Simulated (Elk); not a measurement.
# LiVS2: magnetism against a distortion at fixed volume

How does a distortion at fixed volume change the magnetic state of LiVS2?

Main program and level: Elk 11.2.3 (patched build); PBEsol with U = 4.10 eV, J = 0.90 eV on V d; all-electron APW+lo, Dirac cores, scalar-relativistic bands.

Report form: the programs' logs are mostly left out.

## (1) The structure

Symmetry: P-3m1, No. 164, trigonal system. The conventional cell has a = 3.380 Å, b = 3.380 Å, c = 6.138 Å, α = 90.00°, β = 90.00°, γ = 120.00°. Nearest to Li lie 6 S at 2.54 Å. Nearest to V lie 6 S at 2.43 Å. Nearest to S lie 3 V at 2.43 Å and 3 Li at 2.54 Å. Farther neighbours and most contacts between anions are not listed.

## (2) Factor 0.92, start ferro +

The series opens at one end, with each start in turn. A Hubbard U of customary size acts on the open shell; it was not fitted to this crystal.

Lengths along c scale by the factor and those normal to it by its inverse root. Atoms keep their fractional places. The sphere radii are fixed at values that fit the tightest cell, so that all points share one basis rule.

Moments are seeded by fields in the spheres (the last three columns under atoms), set against the wanted direction and reduced each loop.

Input file elk.in:

```
! muffin-tin radii typed in the species files (bohr): S 2.159, V 2.3553, Li 1.7665
tasks
  0

xctype
  22

rgkmax
  7.0

nempty
  14

swidth
  0.003

reducebf
  0.6

epsengy
  1e-05

maxscl
  100

lmaxi
  3

spinpol
  .true.

sppath
  './'

avec
  6.65978484443 0.00000000000 0.00000000000
  -3.32989242221 5.76754285898 0.00000000000
  0.00000000000 0.00000000000 10.67138169152

atoms
  3
  'Li.in'
  1
  0.0000000000 0.0000000000 0.5000000000   0.000000 0.000000 0.000000
  'V.in'
  1
  0.0000000000 0.0000000000 0.0000000000   0.000000 0.000000 -0.200000
  'S.in'
  2
  0.3333333333 0.6666666667 0.2350000000   0.000000 0.000000 0.000000
  0.6666666667 0.3333333333 0.7650000000   0.000000 0.000000 0.000000

ngridk
  6 6 6

dft+u
  1 1
  2 2 0.150672 0.033074
```

Launch:

```bash
$ OMP_NUM_THREADS=2 elk
```

The job ended after 5.5 min (2 threads of Arm Neoverse V1, shared host; peak memory 0.19 GiB; 11 min of CPU time).

Spin moment in the muffin-tin sphere by atom:

```csv
atom,spin moment in the muffin-tin sphere (μB)
Li1,0.00
V2,1.81
S3,0.00
S4,0.00
```

Read from the output:

| Quantity | Value |
| --- | --- |
| density of states at the Fermi level | 0.006851 states/eV/cell |
| moment between the spheres | 0.1931 μB |
| magnetization | 2.000 μB |
| final state | ferromagnetic |

After 30 cycles the largest moment stands at 1.81 μB.

## (3) Factor 0.92, start no spin polarisation

elk.in: that of step 2 with these lines changed.

```diff
@@ -16,5 +16,2 @@
 
-reducebf
-  0.6
-
 epsengy
@@ -27,5 +24,2 @@
   3
-
-spinpol
-  .true.
 
@@ -46,3 +40,3 @@
   1
-  0.0000000000 0.0000000000 0.0000000000   0.000000 0.000000 -0.200000
+  0.0000000000 0.0000000000 0.0000000000   0.000000 0.000000 0.000000
   'S.in'
```

Launch:

```bash
$ OMP_NUM_THREADS=2 elk
```

The job ended after 2.4 min (2 threads; peak memory 0.17 GiB; 4.7 min of CPU time).

Read from the output:

```
density of states at the Fermi level : 2.905 states/eV/cell
final state                          : non-magnetic (no spin polarisation)
```

It lies 1287 meV a seeded atom over the parallel start.

## (4) Factor 1.08, start ferro +

The other end of the series.

elk.in: that of step 3 with these lines changed.

```diff
@@ -16,2 +16,5 @@
 
+reducebf
+  0.6
+
 epsengy
@@ -25,2 +28,5 @@
 
+spinpol
+  .true.
+
 sppath
@@ -29,5 +35,5 @@
 avec
-  6.65978484443 0.00000000000 0.00000000000
-  -3.32989242221 5.76754285898 0.00000000000
-  0.00000000000 0.00000000000 10.67138169152
+  6.14670307895 0.00000000000 0.00000000000
+  -3.07335153947 5.32320101586 0.00000000000
+  0.00000000000 0.00000000000 12.52727415961
 
@@ -40,3 +46,3 @@
   1
-  0.0000000000 0.0000000000 0.0000000000   0.000000 0.000000 0.000000
+  0.0000000000 0.0000000000 0.0000000000   0.000000 0.000000 -0.200000
   'S.in'
```

Launch:

```bash
$ OMP_NUM_THREADS=2 elk
```

It took 7.6 min on 2 threads; peak memory 0.19 GiB.

This step gave:

| Item | Value |
| --- | --- |
| density of states at the Fermi level | 0.9624 states/eV/cell |
| moment between the spheres | 0.2323 μB |
| magnetization | 2.038 μB |
| final state | ferromagnetic |
| largest moment | 1.825 μB |

After 41 cycles the largest moment stands at 1.83 μB.

## (5) Another try

An input with a fault is tried, to see how the program answers.

elk.in: that of step 2 with these lines changed.

```diff
@@ -1,2 +1 @@
-! muffin-tin radii typed in the species files (bohr): S 2.159, V 2.3553, Li 1.7665
 tasks
@@ -31,2 +30,8 @@
 
+mixtype
+  0
+
+beta0
+  0.002
+
 sppath
@@ -35,5 +40,5 @@
 avec
-  6.65978484443 0.00000000000 0.00000000000
-  -3.32989242221 5.76754285898 0.00000000000
-  0.00000000000 0.00000000000 10.67138169152
+  6.38784121907 0.00000000000 0.00000000000
+  -3.19392060954 5.53203277103 0.00000000000
+  0.00000000000 0.00000000000 11.59932792557
```

Launch:

```bash
$ OMP_NUM_THREADS=2 elk
```

The job ended after 5 min (2 threads; peak memory 0.17 GiB).

The run was cut off at its time limit.

The fault put into the input: linear mixing far too weak.

After 27 loops the RMS change of the potential stands at 6e+00 Ha, falling at every loop but slowly.

Each cycle moves so little that the limit comes first; a larger step or a mixer with history is the cure.

## (6) All points

The largest sphere moment, ferro + by c at fixed volume:

```csv
c at fixed volume (factor),"largest sphere moment, ferro + (μB)"
0.9200,1.81
0.9600,1.80
1.0000,1.79
1.0400,1.79
1.0800,1.83
```

Table of energy less that of the parallel start, no spin polarisation by c at fixed volume:

```csv
c at fixed volume (factor),"energy less that of the parallel start, no spin polarisation (meV a seeded atom)"
0.9200,1287
0.9600,1174
1.0000,1048
1.0400,906
1.0800,757
```

## (7) Results

```
moment, parallel start                : 1.79 to 1.83 μB
states met from spin-polarised starts : ferromagnetic
```

**Reading.** The moment of the parallel start goes from 1.81 μB at 0.92 to 1.83 μB at 1.08. The spinless run goes from 1287 to 757 meV a seeded atom against the parallel start. With a GGA and lmaxo under 10 this build's totals carry angular errors that reach some ten meV an atom in oxides, so smaller differences are in doubt. Under a U a part-filled d shell can order its orbitals; no such lower state was searched for, and the cell's symmetry can forbid it.

[Logs and program files are shortened in this print: banners, set-up blocks, solver, clock and traceback lines can be left out without a mark of their own.]

[Logs are printed without paths, hosts, clocks, repeated set-up lines and the standing remarks that a program may print on its own settings, such as how far it seeks lower states.]

[Hosts, paths, dates, database ids (printed as entryN), source tags and the programs' standing remarks are cut or masked in the printed files.]

[Where a cell is said to come from a database of computed structures, the database is the Materials Project.]
